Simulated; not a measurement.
# V_O (+1) in a 80-atom cell of Al2O3 (R-3c)

Aim: the structure, spin and electronic states of V_O in Al2O3 (R-3c) with charge +1. The model is a cell of 80 host atoms with 1 O taken out.

Calculated with an electronic-structure code; plane-wave PAW DFT, PBEsol; relaxation of all atoms of a supercell at fixed charge in a uniform background; PAW set soft_1.

## (1) Starting point

The cell holds 79 atoms: 32 Al and 47 O. Its edges and angles: a = 10.278 Å, b = 10.278 Å, c = 10.278 Å, α = 55.3°, β = 55.3°, γ = 55.3°. It derives from Al2O3 (space group R-3c). Nearest the centre at fractional (0.625, 0.278, 0.472): Al2 at 1.86 Å, Al41 at 1.86 Å, Al53 at 1.97 Å, Al52 at 1.97 Å, O79 at 2.53 Å, O16 at 2.53 Å, O57 at 2.62 Å, O18 at 2.62 Å. The cell carries charge +1.

As a file:

```xyz
79
Lattice="4.7733 2.7559 8.6752 -4.7733 2.7559 8.6752 0.0000 -5.5117 8.6752" Properties=species:S:1:pos:R:3 pbc="T T T"
Al    0.0000    0.0000    8.4318
Al    0.0000    0.0000   11.0875
Al    0.0000    0.0000    1.9254
Al    0.0000    0.0000    4.5810
O     0.9268   -1.3779    5.4220
O     1.6567    0.1137    7.5908
O    -1.6567   -0.1137    5.4220
O     0.7299    1.4916    5.4220
O    -0.7299   -1.4916    7.5908
O    -0.9268    1.3779    7.5908
Al    0.0000   -2.7559   12.7694
Al    0.0000   -2.7559   15.4251
Al    0.0000   -2.7559    6.2630
Al    0.0000   -2.7559    8.9187
O     0.9268   -4.1338    9.7597
O     1.6567   -2.6422   11.9285
O    -1.6567   -2.8695    9.7597
O     0.7299   -1.2643    9.7597
O    -0.7299   -4.2475   11.9285
O    -0.9268   -1.3779   11.9285
Al   -2.3867    1.3779   12.7694
Al   -2.3867    1.3779   15.4251
Al   -2.3867    1.3779    6.2630
Al   -2.3867    1.3779    8.9187
O    -1.4599    0.0000    9.7597
O    -0.7299    1.4916   11.9285
O    -4.0434    1.2643    9.7597
O    -1.6567    2.8695    9.7597
O    -3.1166   -0.1137   11.9285
O    -3.3134    2.7559   11.9285
Al   -2.3867   -1.3779   17.1071
Al   -2.3867   -1.3779   19.7627
Al   -2.3867   -1.3779   10.6006
Al   -2.3867   -1.3779   13.2563
O    -1.4599   -2.7559   14.0973
O    -0.7299   -1.2643   16.2661
O    -4.0434   -1.4916   14.0973
O    -1.6567    0.1137   14.0973
O    -3.1166   -2.8695   16.2661
O    -3.3134    0.0000   16.2661
Al    2.3867    1.3779   12.7694
Al    2.3867    1.3779   15.4251
Al    2.3867    1.3779    6.2630
Al    2.3867    1.3779    8.9187
O     3.3134    0.0000    9.7597
O     4.0434    1.4916   11.9285
O     0.7299    1.2643    9.7597
O     3.1166    2.8695    9.7597
O     1.4599    2.7559   11.9285
Al    2.3867   -1.3779   17.1071
Al    2.3867   -1.3779   19.7627
Al    2.3867   -1.3779   10.6006
Al    2.3867   -1.3779   13.2563
O     3.3134   -2.7559   14.0973
O     4.0434   -1.2643   16.2661
O     0.7299   -1.4916   14.0973
O     3.1166    0.1137   14.0973
O     1.6567   -2.8695   16.2661
O     1.4599    0.0000   16.2661
Al    0.0000    2.7559   17.1071
Al    0.0000    2.7559   19.7627
Al    0.0000    2.7559   10.6006
Al    0.0000    2.7559   13.2563
O     0.9268    1.3779   14.0973
O     1.6567    2.8695   16.2661
O    -1.6567    2.6422   14.0973
O     0.7299    4.2475   14.0973
O    -0.7299    1.2643   16.2661
O    -0.9268    4.1338   16.2661
Al    0.0000    0.0000   21.4447
Al    0.0000    0.0000   24.1003
Al    0.0000    0.0000   14.9383
Al    0.0000    0.0000   17.5939
O     0.9268   -1.3779   18.4349
O     1.6567    0.1137   20.6037
O    -1.6567   -0.1137   18.4349
O     0.7299    1.4916   18.4349
O    -0.7299   -1.4916   20.6037
O    -0.9268    1.3779   20.6037
```

Screening for the image-charge correction: ε∞ = (3.29, 3.29, 3.26), ε0 = (9.66, 9.66, 11.75), computed on the host (DFPT, PBEsol).

The cell's shortest repeat is 9.5 Å.

Spin is on, and the cell's moment is fixed at 1 μB.

## (2) Relaxation, PBEsol

Random displacements of about 0.04 Å break the site symmetry at the start, so that the relaxation can reach a distorted minimum if there is one. Forces are taken at one point at (¼, ¼, ¼). The cell holds 1 electron fewer than the neutral one, with a uniform background that keeps it neutral on the whole. The electron count is odd, so at least one spin is unpaired; this run locks the moment at 1 μB.

Contents of qp1_M1.relax/input.yaml:

```yaml
crystal:
  lattice:
    - [2.38665272, 1.37793459, 4.33762225]
    - [-2.38665272, 1.37793459, 4.33762225]
    - [0.0, -2.75586919, 4.33762225]
  atoms:
    - { symbol: Al, position: [0.647953, 0.647953, 0.647953] }
    - { symbol: Al, position: [0.852047, 0.852047, 0.852047] }
    - { symbol: Al, position: [0.147953, 0.147953, 0.147953] }
    - { symbol: Al, position: [0.352047, 0.352047, 0.352047] }
    - { symbol: O, position: [0.444168, 0.055832, 0.75] }
    - { symbol: O, position: [0.944168, 0.25, 0.555832] }
    - { symbol: O, position: [0.055832, 0.75, 0.444168] }
    - { symbol: O, position: [0.75, 0.444168, 0.055832] }
    - { symbol: O, position: [0.25, 0.555832, 0.944168] }
    - { symbol: O, position: [0.555832, 0.944168, 0.25] }
  supercell: [2, 2, 2]
  defects: [{ vacancy: 48 }]
total_charge: 1
basis:
  ecutwfc: 420
  xc_grid: 2
hamiltonian:
  xc: pbesol
  pseudopotentials: { kind: paw, paw: { folder: soft_1 }, xc_functional: pbe }
kpoints:
  mp_grid: { grid: [1, 1, 1], shift: [0.25, 0.25, 0.25] }
magnetization:
  spin_polarized: true
  initial_magnetization: 1
  spin_locking: { lock_magnetization: hard }
scf:
  occupations: { method: fixed }
  max_iter: 100
output:
  forces: true
  charged_corrections:
    epsilon: [3.29, 3.29, 3.26]
    static_epsilon: [9.66, 9.66, 11.75]
    defect_position: [0.625, 0.277916, 0.472084]
relax:
  f_tol: 0.015
  max_steps: 60
  random_displacement: { amplitude: 0.04, seed: 8726 }
checkpoint:
  write: "../qp1_M1.relax.run"
  compress: false
  write_wavefunctions: true
  write_every: 100000
```

On the command line:

```
> dft run input.yaml --threads 32 --pin off --max-ram 84787MiB --backend cuda --events-out ev --progress --plain --runs-dir out --max-vram 78GiB
```

Numbers of over 12 decimals in the logs are rounded to 6 here.

Log:

```text
[... repeated set-up lines and file paths are left out, and long positions are rounded to six places ...]
Engine: dft, aarch64-unknown-linux-gnu
Pseudopotentials: kind: paw
Pseudopotential: Al, paw, valence charge 3, recommended cutoff 420 eV (normal), soft_1/Al.paw
Pseudopotential: O, paw, valence charge 6, recommended cutoff 420 eV (normal), soft_1/O.paw
Functional definition: PBEsol
  exchange = pbesol_x
  correlation = pbesol_c
[...]
Crystal: 79 atoms, lattice volume = 684.717 Å³
Basis set: ecut = 420 eV, 13355 PW (Γ), exchange–correlation on 144×144×144 points (8 copies of the dense FFT grid, shifted against one another)
Bands: 268, of which v1, the nominal top of the filled ones, is band 189 counted from 1 (188 counted from 0)
Symmetry: 1 space group operations
k-points: 1
Non-local potential: Al, projectors of the file, l = 0: 2, l = 1: 2, l = 2: 1
Non-local potential: O, projectors of the file, l = 0: 2, l = 1: 2, l = 2: 1
PAW form: soft (Blöchl's): semilocal exchange-correlation on the pseudo side does not see the compensation charge
PAW frozen core: Al, regenerated for the run's functional, and the local potential with it (the file was generated under x = pbe(κ = 0.804, μ = 0.219515), c = pbe(β = 0.066725))
PAW frozen core: O, regenerated for the run's functional, and the local potential with it (the file was generated under x = pbe(κ = 0.804, μ = 0.219515), c = pbe(β = 0.066725))
PAW one-centre angular grid: Al, 110 points (default); XC on 64 Gauss nodes
PAW one-centre angular grid: O, 110 points (default); XC on 64 Gauss nodes
Initial density: superposition of atomic densities (chi_scale 0.1, normalization cell, long waves kept (reshape's long-wave potential 0.19 eV rms))
Starting moments: Σ|m| = 1 μB on 79 of 79 sites
Initial wavefunctions: pseudopotential atomic-orbital guess
[...]
Functional: x = pbesol(κ = 0.804, μ = 0.123457), c = pbesol(β = 0.046)
SCF iter   1: F=—  HF=-43302.274629 eV  |Δ(HF+E_count)|=         —  Δρ=6.18e-2 (↑6.07e-2 ↓6.18e-2)  dr2=9.85e1  dr2_m=8.68e-2  M=1.000 μB ∫|m|=1.015 μB  Hψ=1608
preconditioner: auto → Resta (q_TF=auto, 2.470 Å⁻¹)  ε∞=3.3  [insulator: Δε(μ)=3.383 eV  Ē_g=18.175 eV  n_scr=174 (ndim 8)  ℏωp=27.6 eV  f_vac=0.000  ε∞_Penn≈3.3]
spin=Collinear: Resta preconditioning applied to the charge; magnetization (m = ρ↑ − ρ↓) channel mixes plain (no charge-response kernel on spin).
SCF iter   2: F=—  HF=-43280.818040 eV  |Δ(HF+E_count)|=    2.15e1  Δρ=2.94e-2 (↑2.87e-2 ↓2.94e-2)  dr2=2.36e1  dr2_m=4.43e-2  M=1.000 μB ∫|m|=1.014 μB  Hψ=916
[...]
SCF iter   9: F=-43274.188830 eV  HF=-43274.188830 eV  |Δ(HF+E_count)|=   2.48e-6  Δρ=4.44e-6 (↑4.44e-6 ↓4.20e-6)  dr2=3.42e-7  dr2_m=2.24e-9  M=1.000 μB ∫|m|=1.033 μB  Hψ=1637
SCF 1 converged in 9 iterations: F = -43274.188830 eV  dr2 = 3.42e-7
  greatest PAW one-centre occupation: 0.858 electrons in one spin orbital (limit 2), on the O atom at site 63 (counted from 0), in its partial waves of l = 0
relax step   1: F+E_penalty+E_count = -43274.18883027 eV  Δ(F+E_penalty+E_count) = +0.000e0 eV  max|allowed force component| = 1.874e0 eV/Å  Δτ_max = 0.0000 Å  (9 SCF iters, dr2 threshold 5.63e-6 eV, accepted)
[... the SCF cycles and remarks between the steps are left out from here to the last step ...]
relax step   2: F+E_penalty+E_count = -43275.53247743 eV  Δ(F+E_penalty+E_count) = -1.344e0 eV  max|allowed force component| = 9.560e-1 eV/Å  Δτ_max = 0.0909 Å  (5 SCF iters, dr2 threshold 1.00e-4 eV, accepted)
relax step   3: F+E_penalty+E_count = -43276.09214291 eV  Δ(F+E_penalty+E_count) = -5.597e-1 eV  max|allowed force component| = 7.249e-2 eV/Å  Δτ_max = 0.0683 Å  (5 SCF iters, dr2 threshold 5.71e-5 eV, accepted)
relax step   4: F+E_penalty+E_count = -43276.09444137 eV  Δ(F+E_penalty+E_count) = -2.298e-3 eV  max|allowed force component| = 7.835e-3 eV/Å  Δτ_max = 0.0086 Å  (5 SCF iters, dr2 threshold 3.28e-7 eV, accepted)
[...]
iter 1 solved again at ethr=3.57e-11 eV; its pass at ethr=3.10e-3 eV (dr2=1.34e-7 eV) is discarded
SCF iter   1: F=—  HF=-43276.094441 eV  |Δ(HF+E_count)|=         —  Δρ=2.44e-6 (↑2.23e-6 ↓2.44e-6)  dr2=1.31e-7  dr2_m=5.18e-10  M=1.000 μB ∫|m|=1.030 μB  Hψ=1586
[...]
SCF iter   2: F=-43276.094441 eV  HF=-43276.094441 eV  |Δ(HF+E_count)|=   1.02e-8  Δρ=1.41e-6 (↑1.28e-6 ↓1.41e-6)  dr2=5.22e-8  dr2_m=3.21e-10  M=1.000 μB ∫|m|=1.030 μB  Hψ=1191
SCF 5 converged in 2 iterations: F = -43276.094441 eV  dr2 = 5.22e-8
relax step   5: F+E_penalty+E_count = -43276.09444141 eV  Δ(F+E_penalty+E_count) = -3.698e-8 eV  max|allowed force component| = 7.846e-3 eV/Å  Δτ_max = 0.0000 Å  (2 SCF iters, accepted)
[...]
NSCF: frozen V_eff on 1 k-points
the band table was solved once a step of the walk had ended and its energy, with any forces and stress, was formed, with the checks that follow a solve (3430 applications of the Hamiltonian). They found nothing against the state; [...]
SCF converged after 2 iterations
Magnetization: 1.0000 μB (189.0000 up, 188.0000 down)
Absolute magnetization: 1.0323 μB (∫|ρ↑−ρ↓|, with the PAW one-centre terms)
Spin contamination: 0.0020 ħ² per cell (⟨S²⟩ above its minimum at these occupations)
Per-site moments (μB) at R_I (Å): [(0.000187313, 0.761886), (0.019328, 0.760164), (0.000189453, 0.765718), [... 6 left out ...]
Free energy (F): -43276.094441 eV
Harris-Foulkes:  -43276.094441 eV  (|F-HF|=5.62e-9)
Internal energy: -43276.094441 eV  (E = F + TS)
E sigma→0 (E₀):  -43276.094441 eV
Fermi energy:    9.804238 (↑ 9.804238, ↓ 7.324468) eV
--- Per-component energies (eV) ---
  E_band       = 404.773640
  E_kinetic    = 8901.531303
  E_local      = -15799.380635  (includes V_loc(G=0)·N_el)
  E_nonlocal   = 2771.362172
  E_hartree    = 6008.948646
  E_xc         = -4596.830526
  E_vxc        = -5307.460073  (∫ρ·V_xc dr)
  E_paw        = -22019.209604  (= ΣΔE_a)
  E_vpaw       = -2179.219747  (= ΣTr[D̂ρ^β])
  E_aug_tail   = 0.037212  (compensation charges beyond the density's cutoff)
  E_ewald      = -18544.823990
  E_core_change = 2.270982  (= ΣΔE_core)
  E_smearing   = -0.000000  (= −TS)
  E_closure    = 0.000000  (closes the sum)
  E_deformation_potential = 18.414363  (in the stress; not in F)
  Σ components = -43276.094441   (vs F -43276.094441, Δ=0.00e0)
--- Forces (eV/Å), atoms counted from 1 ---
  atom   1  Al    -0.00277592     0.00132142    -0.00449381
  atom   2  Al    -0.00107888     0.00111434    -0.00328311
  [... 4 atoms left out ...]
  [... 73 more lines of this table ...]
  max |Σ_I F_I| component: 3.89e-5 eV/Å
--- Charged-cell corrections in eV (Makov–Payne, q = +1.000 e, ε = [9.660, 9.660, 11.750]) ---
  F (periodic)     = -43276.094441  (uncorrected; the corrections below are reported, never added to it)
  E_corr1          = +0.228800  (monopole, q²α_M/2ε̄L, of the cell on which ε is isotropic)
  F Makov-Payne    = -43275.865642  (F + E_corr1; no measured alignment; for a localised charge, not one spread in a band: unchecked)
  no potential alignment in this run, which stands beside a crystal: run the host's input off dft write-host-input, and read the two finished runs by dft place-levels (neither reads a slab, a wire or a sheet, whose cell leaves a vacuum)
--- Band table (eV) ---
  k-point 0 ↑: bands = ["-11.6305", "-11.1216", "-10.7239", "-10.6747", "-10.6395", "-10.6237", "-10.5930", "-10.5549", "-10.4277", [... rest cut ...]
  k-point 0 ↓: bands = ["-11.6228", "-11.1134", "-10.7148", "-10.6616", "-10.6351", "-10.6196", "-10.5854", "-10.5438", "-10.4221", [... rest cut ...]
--- Relaxed structure (5 steps of the walk, 5 accepted, 0 SCFs on fresh bases) ---
  F+E_penalty+E_count = -43276.09444141 eV   max|allowed force component| = 7.846e-3 eV/Å
  atoms:
    - { symbol: Al, position: [0.322776, 0.323044, 0.323046] }
    - { symbol: Al, position: [0.414524, 0.433763, 0.422812] }
    [... 4 atoms left out ...]
  [... 73 more lines of this table ...]
```

It took 4.9 s on 1 × NVIDIA GB200 with 32 threads of Arm Neoverse V2, shared host; peak memory 1.4 GiB; 16 s of CPU time.

Relaxation path:

```
step  energy less that of the first step (eV)  largest force component (eV/Å)
   1                                   0.0000                          1.8738
   2                                  -1.3436                          0.9560
   3                                  -1.9033                          0.0725
   4                                  -1.9056                          0.0078
   5                                  -1.9056                          0.0078
```

The atoms that moved most (Å, from the sites as typed, ahead of the random displacement, the mean shift of all atoms taken out):

```
atom      dx      dy      dz  length
Al41   0.036   0.084   0.063   0.111
 Al2  -0.090   0.010  -0.063   0.111
Al52   0.031  -0.071  -0.068   0.103
Al53   0.046  -0.062   0.067   0.102
 O16   0.004   0.062  -0.008   0.062
 O79  -0.055   0.028   0.008   0.062
 O56   0.019   0.028  -0.036   0.050
 O45  -0.034  -0.002   0.036   0.049
```

The largest force component ends at 0.0078 eV/Å, within the tolerance of 0.015 eV/Å. The energy fell by 1.91 eV, counted from the randomly displaced start.

Neighbours of the ideal centre at the end:

```
atom  distance (Å)
Al41         1.970
 Al2         1.971
Al52         2.075
Al53         2.078
 O79         2.467
 O16         2.470
 O18         2.598
 O57         2.599
```

## (3) A series in k-points

Contents of qp1_M1.kg/input.yaml:

```yaml
crystal:
  checkpoint: "../qp1_M1.relax.run"
  host: checkpoint
total_charge: 1
basis:
  ecutwfc: 420
  xc_grid: 2
hamiltonian:
  xc: pbesol
  pseudopotentials: { kind: paw, paw: { folder: soft_1 }, xc_functional: pbe }
kpoints:
  mp_grid: { grid: [1, 1, 1] }
magnetization:
  spin_polarized: true
  initial_magnetization: 1
  spin_locking: { lock_magnetization: hard }
scf:
  occupations: { method: fixed }
  max_iter: 100
output:
  forces: true
  charged_corrections:
    epsilon: [3.29, 3.29, 3.26]
    static_epsilon: [9.66, 9.66, 11.75]
    defect_position: [0.625, 0.277916, 0.472084]
  eigenvalues: true
checkpoint:
  read: "../qp1_M1.relax.run"
  write: "../qp1_M1.kg.run"
  compress: false
  write_wavefunctions: false
  write_every: 100000
```

Single points on the same structure, on 1 × NVIDIA GB200 with 32 threads of Arm Neoverse V2, shared host:

```
                     setting  threads  energy less the last (eV)  largest force (eV/Å)  SCF cycles   time  peak memory (GiB)
         1x1x1 Gamma-centred       32                     0.3730                 0.038           7  1.6 s                1.2
1x1x1 shifted 0.25 0.25 0.25       32                     0.2569                 0.008           2  1.4 s                1.3
         2x2x2 Gamma-centred       32                     0.0012                 0.044           7    4 s                1.4
   2x2x2 shifted 0.5 0.5 0.5       32                     0.0013                 0.044           7  2.6 s                1.3
         3x3x3 Gamma-centred       32                     0.0002                 0.045           7  5.5 s                1.4
   4x4x4 shifted 0.5 0.5 0.5       32                     0.0000                 0.045           7  9.6 s                1.6
```

## (4) Results

```
charge                                                                 : +1
total moment                                                           : 1.00 μB, locked in the input
energy gained in the first finished relaxation of this state as set up : 1.91 eV, from the randomly displaced start
largest displacement from the ideal sites                              : 0.11 Å
atoms nearest to the centre                                            : Al 1.97, Al 1.97, Al 2.08, Al 2.08, O 2.47, O 2.47 Å
```

In words: At charge +1 the cell relaxes by 1.91 eV from its start (a figure that depends in part on that start) in its first finished relaxation; after the last one (PBEsol) atoms stand up to 0.11 Å from the ideal sites. The energy fell by 1.906 eV from the randomly displaced start; against the sites as typed, Al41 ends farthest off, by 0.11 Å, once the mean shift is taken out. The character of the states at the filling edge was not obtained, because no run with that analysis finished for this charge. Limits: one k-point off the zone centre stands for the whole zone; PBEsol makes the gap too small and tends to spread out bound carriers.

[Logs are printed without paths, hosts, clocks, repeated set-up lines and the standing remarks that a program may print on its own settings, such as how far it seeks lower states.]

[Hosts, paths, dates, database ids (printed as entryN), source tags and the programs' standing remarks are cut or masked in the printed files.]

[A defect's name tells the site on which it was built; relaxed atoms can leave that site.]

[For some hosts the program warned that the k-mesh of the response run may be too coarse for force constants and the static dielectric constant; such warnings are not shown here.]
